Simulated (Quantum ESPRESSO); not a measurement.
# Angle-resolved view of bilayer GeS, part 2 of 3

Wanted: the bands by layer, the work function or ionisation potential, and valence spectra of bilayer GeS.

Quantum ESPRESSO 7.5; DFT, PBEsol, plane waves, ultrasoft GBRV pseudopotentials, scalar-relativistic (the session's first sound run).

So far. Step 2 (The crystal that the slab is cut from: self-consistent …): At this level the gap is 1.05 eV on the k-mesh of the self-consistent run, which can miss the band edges.

### Step 8. Projected DOS and spectra

projwfc.in reads:

```
&projwfc
  prefix = 'pes'
  outdir = './tmp'
  filpdos = 'pes'
  ngauss = 0
  degauss = 0.00882
  DeltaE = 0.05
  Emin = -28.46
  Emax = 13.54
/
```

Run with:

```console
$ OMP_NUM_THREADS=1 mpirun -n 4 projwfc.x -in projwfc.in > projwfc.out
```

The job ended after 2.8 s (4 MPI ranks of Intel Xeon Platinum 8488C (Sapphire Rapids), shared host).

This step gave:

* gap from the DOS mesh: 1.415 eV
* share of occupied states in no projected shell: 0.0037 of the occupied states in the window

The DOS has structure finer than the step of the table below, so its rows give means over 1 eV, whole bins alone (the curve runs from -24.6 to 4.17 eV). Peaks (eV: height): total -24.2: 158; S 3p -3.7: 4.83, -2.6: 4.91, -2.1: 5.07, -1.1: 3.25; Ge 4p -4.7: 1.63, -3.7: 2.21, 2.7: 4.61, 3.7: 5.71; Ge 4s -13.9: 0.502, -8.4: 2.53, -7.8: 3.54, -1.1: 1.19; S 3s -12.4: 5.95.

The DOS by E, zero at the valence-band maximum; means over each step; values in states/eV/cell:

| E (eV) | total | S 3p | Ge 4p | Ge 4s | S 3s | Ge 3d |
| --- | --- | --- | --- | --- | --- | --- |
| -24 | 39.6 | 0.0125 | 0.00237 | 2.4e-4 | 0.0100 | 39.6 |
| -23 | 0 | 0 | 0 | 0 | 0 | 0 |
| -22 | 0 | 0 | 0 | 0 | 0 | 0 |
| -21 | 0 | 0 | 0 | 0 | 0 | 0 |
| -20 | 0 | 0 | 0 | 0 | 0 | 0 |
| -19 | 0 | 0 | 0 | 0 | 0 | 0 |
| -18 | 0 | 0 | 0 | 0 | 0 | 0 |
| -17 | 0 | 0 | 0 | 0 | 0 | 0 |
| -16 | 0 | 0 | 0 | 0 | 0 | 0 |
| -15 | 0.0646 | 0.00102 | 0.00552 | 0.0183 | 0.0398 | 0 |
| -14 | 1.90 | 0.0572 | 0.324 | 0.362 | 1.16 | 8.7e-4 |
| -13 | 4.07 | 0.0882 | 0.666 | 0.358 | 2.94 | 0.00596 |
| -12 | 1.96 | 0.0164 | 0.268 | 0.0736 | 1.60 | 0.00385 |
| -11 | 0 | 0 | 0 | 0 | 0 | 0 |
| -10 | 0 | 0 | 0 | 0 | 0 | 0 |
| -9 | 0.875 | 0.275 | 0.0508 | 0.501 | 0.0454 | 2.2e-4 |
| -8 | 4.26 | 1.34 | 0.200 | 2.42 | 0.278 | 0.00104 |
| -7 | 1.79 | 0.576 | 0.104 | 0.842 | 0.264 | 6.9e-4 |
| -6 | 0.832 | 0.252 | 0.0599 | 0.354 | 0.164 | 2.7e-4 |
| -5 | 2.59 | 1.38 | 0.835 | 0.249 | 0.114 | 0.00102 |
| -4 | 4.89 | 3.07 | 1.49 | 0.199 | 0.0845 | 0.00267 |
| -3 | 5.14 | 3.50 | 1.30 | 0.189 | 0.101 | 0.00285 |
| -2 | 4.96 | 3.51 | 1.04 | 0.297 | 0.0564 | 0.00254 |
| -1 | 4.96 | 2.61 | 1.26 | 0.954 | 0.0678 | 0.00103 |
| 0 | 1.69 | 0.971 | 0.293 | 0.386 | 0.0152 | 3.9e-4 |
| 1 | 0.112 | 0.0184 | 0.0694 | 0.00612 | 0.0124 | 0 |
| 2 | 3.80 | 0.663 | 2.37 | 0.213 | 0.306 | 4.6e-4 |
| 3 | 5.80 | 1.22 | 3.49 | 0.182 | 0.284 | 6.2e-4 |

Simulated valence spectra by photon energy, shown to 13 eV, since a deeper line would dwarf them at some energies; the 100 % can be that line's tail at the edge; this run's widths, added to any smearing of the DOS itself: Gaussian 0.3 eV, Lorentzian 0.05 eV plus 0.08 an eV of depth. The intensity by binding energy, zero at the valence-band maximum; values in % of the maximum within 13 eV:

| binding energy (eV) | 21.2 eV | 40.8 eV | 900 eV | 1486.7 eV | 5414.7 eV |
| --- | --- | --- | --- | --- | --- |
| -1.0 | 1.54 | 1.94 | 3.55 | 2.53 | 1.55 |
| -0.5 | 2.64 | 2.87 | 4.65 | 3.50 | 2.44 |
| 0.0 | 22.0 | 19.0 | 23.5 | 20.6 | 20.2 |
| 0.5 | 68.4 | 58.7 | 67.7 | 61.0 | 60.0 |
| 1.0 | 77.8 | 66.3 | 76.2 | 68.8 | 66.1 |
| 1.5 | 65.8 | 50.9 | 58.2 | 50.2 | 42.8 |
| 2.0 | 89.8 | 61.0 | 64.8 | 50.4 | 31.1 |
| 2.5 | 98.8 | 66.7 | 70.1 | 54.0 | 30.8 |
| 3.0 | 85.3 | 59.4 | 63.3 | 50.0 | 30.4 |
| 3.5 | 85.0 | 58.9 | 63.8 | 50.9 | 31.2 |
| 4.0 | 77.1 | 53.5 | 59.3 | 47.8 | 30.0 |
| 4.5 | 59.1 | 43.7 | 49.8 | 41.3 | 28.8 |
| 5.0 | 38.5 | 32.8 | 38.9 | 33.6 | 27.2 |
| 5.5 | 17.0 | 21.1 | 26.3 | 24.0 | 23.8 |
| 6.0 | 11.1 | 21.3 | 26.9 | 25.9 | 29.6 |
| 6.5 | 11.8 | 26.2 | 33.1 | 32.7 | 39.5 |
| 7.0 | 14.4 | 32.5 | 41.4 | 41.8 | 52.7 |
| 7.5 | 21.9 | 49.5 | 62.6 | 64.8 | 85.6 |
| 8.0 | 23.6 | 52.0 | 68.0 | 70.9 | 96.0 |
| 8.5 | 17.0 | 37.2 | 51.4 | 53.0 | 71.0 |
| 9.0 | 7.78 | 19.1 | 27.7 | 27.0 | 33.4 |
| 9.5 | 3.29 | 11.3 | 17.1 | 15.3 | 16.2 |
| 10.0 | 1.87 | 10.1 | 15.3 | 13.1 | 12.2 |
| 10.5 | 1.25 | 11.6 | 16.6 | 14.2 | 12.5 |
| 11.0 | 0.923 | 16.3 | 21.1 | 18.6 | 16.5 |
| 11.5 | - | 28.3 | 32.4 | 30.1 | 28.0 |
| 12.0 | - | 59.9 | 61.6 | 60.2 | 58.7 |
| 12.5 | - | 97.7 | 97.2 | 97.1 | 96.8 |

Maxima picked by a test of local sharpness, so broad peaks and shoulders can be missing; peaks within 0.45 eV of a curve's cut are left out. Valence peaks, by row:

| photon energy (eV) | binding energy (eV) | height (% of the maximum within 13 eV) | main shell | its share (%) |
| --- | --- | --- | --- | --- |
| 21.2 | 7.803 | 24.42 | S 3p | 89.6 |
| 21.2 | 3.653 | 86.98 | S 3p | 76.22 |
| 21.2 | 2.253 | 100 | S 3p | 83.9 |
| 21.2 | 1.053 | 78.55 | S 3p | 74.44 |
| 40.8 | 24.2 | 282.7 | Ge 3d | 99.79 |
| 40.8 | 12.65 | 100 | S 3s | 89.03 |
| 40.8 | 7.803 | 54.71 | Ge 4s | 51 |
| 40.8 | 3.653 | 60.11 | S 3p | 64.23 |
| 40.8 | 2.553 | 66.81 | S 3p | 70.45 |
| 40.8 | 1.053 | 66.67 | S 3p | 51.34 |
| 900 | 24.2 | 1220 | Ge 3d | 99.95 |
| 900 | 12.65 | 100 | S 3s | 78.52 |
| 900 | 7.853 | 70.07 | Ge 4s | 58.98 |
| 900 | 3.653 | 65.45 | S 3p | 54.84 |
| 900 | 2.553 | 70.28 | S 3p | 62.64 |
| 900 | 1.053 | 76.47 | S 3p | 41.36 |
| 1487 | 24.2 | 670.6 | Ge 3d | 99.91 |
| 1487 | 12.65 | 100 | S 3s | 81.94 |
| 1487 | 7.853 | 73.11 | Ge 4s | 68.82 |
| 1487 | 3.703 | 52.35 | S 3p | 43.63 |
| 1487 | 2.603 | 54.31 | S 3p | 51.41 |
| 1487 | 1.003 | 69.09 | Ge 4s | 40.77 |
| 5415 | 24.2 | 102.7 | Ge 3d | 99.4 |
| 5415 | 12.65 | 100 | S 3s | 84.12 |
| 5415 | 7.853 | 98.66 | Ge 4s | 85.32 |
| 5415 | 3.703 | 32.31 | Ge 4p | 35.34 |
| 5415 | 2.653 | 31.2 | Ge 4s | 31.43 |
| 5415 | 1.003 | 66.35 | Ge 4s | 71.05 |

Shapes are the site's partial DOS without matrix elements, which overweights lines from ligand s bands. The intensity by emission energy less the core level's binding energy, zero at the valence-band maximum; read off at these points; 7 of 10 lines; values in % of the unpolarised maximum:

| emission energy less the core level's binding energy (eV) | Ge K-beta valence | Ge K-beta valence, E along x | Ge K-beta valence, E along y | Ge K-beta valence, E along z | Ge L3-N1 | S K-beta | S K-beta, E along x |
| --- | --- | --- | --- | --- | --- | --- | --- |
| -24.0 | 1.15 | 1.15 | 1.13 | 1.17 | 0.521 | 0.282 | 0.284 |
| -23.0 | 1.31 | 1.31 | 1.29 | 1.33 | 0.602 | 0.264 | 0.265 |
| -22.0 | 1.52 | 1.52 | 1.49 | 1.54 | 0.708 | 0.265 | 0.266 |
| -21.0 | 1.80 | 1.81 | 1.77 | 1.83 | 0.848 | 0.288 | 0.289 |
| -20.0 | 2.20 | 2.21 | 2.16 | 2.23 | 1.04 | 0.325 | 0.326 |
| -19.0 | 2.78 | 2.79 | 2.73 | 2.82 | 1.33 | 0.376 | 0.377 |
| -18.0 | 3.67 | 3.68 | 3.60 | 3.73 | 1.77 | 0.446 | 0.447 |
| -17.0 | 5.16 | 5.16 | 5.06 | 5.26 | 2.56 | 0.549 | 0.549 |
| -16.0 | 7.92 | 7.86 | 7.77 | 8.12 | 4.23 | 0.720 | 0.714 |
| -15.0 | 13.3 | 13.2 | 13.1 | 13.7 | 8.62 | 1.09 | 1.06 |
| -14.0 | 21.8 | 22.3 | 21.4 | 21.8 | 16.3 | 1.88 | 1.82 |
| -13.0 | 27.7 | 30.2 | 26.4 | 26.4 | 18.3 | 2.45 | 2.39 |
| -12.0 | 23.3 | 26.6 | 21.5 | 21.9 | 13.3 | 2.24 | 2.22 |
| -11.0 | 15.9 | 17.7 | 14.8 | 15.3 | 11.4 | 2.57 | 2.66 |
| -10.0 | 13.6 | 14.2 | 13.0 | 13.4 | 18.7 | 4.43 | 4.69 |
| -9.0 | 15.9 | 16.0 | 15.6 | 16.2 | 51.1 | 12.1 | 13.0 |
| -8.0 | 20.8 | 20.8 | 20.7 | 21.0 | 99.1 | 25.5 | 28.9 |
| -7.0 | 26.0 | 26.2 | 26.1 | 25.8 | 68.5 | 20.3 | 21.2 |
| -6.0 | 38.7 | 40.1 | 39.1 | 36.9 | 38.2 | 18.8 | 18.4 |
| -5.0 | 67.2 | 72.0 | 67.7 | 61.8 | 25.8 | 41.0 | 41.8 |
| -4.0 | 94.0 | 102 | 93.9 | 85.9 | 21.0 | 74.8 | 75.0 |
| -3.5 | 99.3 | 107 | 99.7 | 91.5 | 20.3 | 84.4 | 85.8 |
| -3.2 | 100.0 | 105 | 101 | 93.4 | 20.3 | 87.6 | 89.2 |
| -3.0 | 99.6 | 103 | 102 | 94.4 | 20.5 | 91.0 | 92.2 |
| -2.0 | 93.1 | 77.0 | 97.9 | 104 | 28.9 | 92.5 | 95.7 |
| -1.2 | 85.0 | 51.7 | 89.5 | 114 | 51.0 | 73.3 | 65.5 |
| -1.0 | 81.2 | 46.3 | 85.3 | 112 | 54.5 | 72.1 | 60.0 |
| 0.0 | 48.4 | 24.7 | 49.8 | 70.6 | 30.1 | 32.8 | 20.6 |
| 1.0 | 22.8 | 13.4 | 23.4 | 31.6 | 7.14 | 7.10 | 5.70 |

Window up to 4.2 eV. Shell moments, by row:

| element | shell | occupied states an atom | centre of occupied part (eV) | rms width of occupied part (eV) | centre up to the window's top (eV) | rms width up to the window's top (eV) |
| --- | --- | --- | --- | --- | --- | --- |
| Ge | 3d | 9.999 | -24.21 | 0.424 | -24.21 | 0.4569 |
| Ge | 4s | 1.801 | -6.511 | 3.764 | -5.887 | 4.319 |
| Ge | 4p | 1.974 | -4.687 | 4.035 | -0.5871 | 4.763 |
| S | 3s | 1.735 | -11.73 | 2.959 | -10.34 | 5.11 |
| S | 3p | 4.414 | -3.421 | 2.42 | -2.436 | 3.245 |

Shapes are the site's partial DOS without matrix elements, which overweights lines from ligand s bands. Emission peaks, by row:

| line | energy (eV) | height (%) |
| --- | --- | --- |
| Ge K-beta valence | -12.9 | 27.77 |
| Ge K-beta valence | -3.253 | 100 |
| Ge K-beta valence, E along x | -12.75 | 30.68 |
| Ge K-beta valence, E along x | -3.503 | 106.8 |
| Ge K-beta valence, E along y | -13 | 26.41 |
| Ge K-beta valence, E along y | -2.953 | 101.6 |
| Ge K-beta valence, E along z | -12.95 | 26.44 |
| Ge K-beta valence, E along z | -1.203 | 113.7 |
| Ge L3-N1 | -13.25 | 18.54 |
| Ge L3-N1 | -7.903 | 100 |
| Ge L3-N1 | -0.8531 | 55.31 |
| S K-beta | -7.803 | 26.16 |
| S K-beta | -2.403 | 100 |
| S K-beta, E along x | -7.853 | 29.34 |
| S K-beta, E along x | -2.253 | 98.51 |
| S K-beta, E along y | -7.703 | 24.15 |
| S K-beta, E along y | -2.403 | 100.8 |
| S K-beta, E along z | -7.803 | 25.19 |
| S K-beta, E along z | -2.403 | 101 |
| S K-beta, E along z | -1.003 | 83.16 |
| S L2,3 | -12.65 | 100 |
| S L2,3 | -7.553 | 13.79 |
| S L2,3 | -2.753 | 5.338 |

Table of broadened DOS, unweighted empty DOS by E, zero at the valence-band maximum; read off at these points:

| E (eV) | broadened DOS, unweighted empty DOS (states/eV/cell) |
| --- | --- |
| -0.93 | 0 |
| -0.73 | 0 |
| -0.63 | 0 |
| -0.43 | 0 |
| -0.33 | 0 |
| -0.13 | 0 |
| -0.03 | 0 |
| 0.17 | 0 |
| 0.27 | 0 |
| 0.47 | 3.4e-5 |
| 0.67 | 9.1e-4 |
| 0.77 | 0.00364 |
| 0.97 | 0.0369 |
| 1.07 | 0.0962 |
| 1.27 | 0.457 |
| 1.37 | 0.838 |
| 1.57 | 1.97 |
| 1.67 | 2.56 |
| 1.87 | 3.42 |
| 1.97 | 3.73 |
| 2.17 | 4.38 |
| 2.37 | 5.03 |
| 2.47 | 5.34 |
| 2.67 | 5.67 |
| 2.77 | 5.58 |
| 2.97 | 5.30 |
| 3.07 | 5.41 |
| 3.27 | 6.24 |
| 3.37 | 6.81 |
| 3.57 | 7.71 |

Recipe: projected DOS times atomic cross section and asymmetry factor (linear light, 30° from the polarisation), occupied states only, a Lorentzian width of 0.05 eV growing by 0.08 eV per eV of binding energy, and a resolution of 0.3 eV. Each atom is damped by exp[−depth/(λ cos θ)], θ = 45° from the normal, λ from the universal curve. Curves are cut 10 eV under the photon energy, above any shell that the free atom's threshold puts out of reach, or at the lower edge of the window: 11.2 eV at 21.2 eV, 24.7 eV at 40.8 eV, 24.7 eV at 900 eV, 24.7 eV at 1486.7 eV and 24.7 eV at 5414.7 eV. Matrix elements of the solid and inelastic losses aren't modelled, nor non-dipole terms, which matter above 3 keV.

Share of each shell in the spectrum's area (%), by photon energy:

| shell | 21.2 eV | 40.8 eV | 900 eV | 1486.7 eV | 5414.7 eV |
| --- | --- | --- | --- | --- | --- |
| Ge 3d | 0.0 | 45.7 | 77.4 | 66.2 | 22.6 |
| Ge 4s | 0.0 | 8.9 | 5.3 | 10.0 | 37.7 |
| Ge 4p | 20.7 | 5.9 | 3.1 | 4.7 | 7.0 |
| S 3s | 0.0 | 22.1 | 7.8 | 12.6 | 29.1 |
| S 3p | 79.3 | 17.4 | 6.4 | 6.4 | 3.6 |

[end of part 2 of 3]

[Logs are printed without paths, hosts, clocks, repeated set-up lines and the standing remarks that a program may print on its own settings, such as how far it seeks lower states.]

[Hosts, paths, dates, database ids (printed as entryN), source tags and the programs' standing remarks are cut or masked in the printed files.]

[Maps of the electrostatic potential energy from the unnamed code leave out the sawtooth potential of an applied field or a dipole correction, so their vacuum need not be flat; work functions include it.]
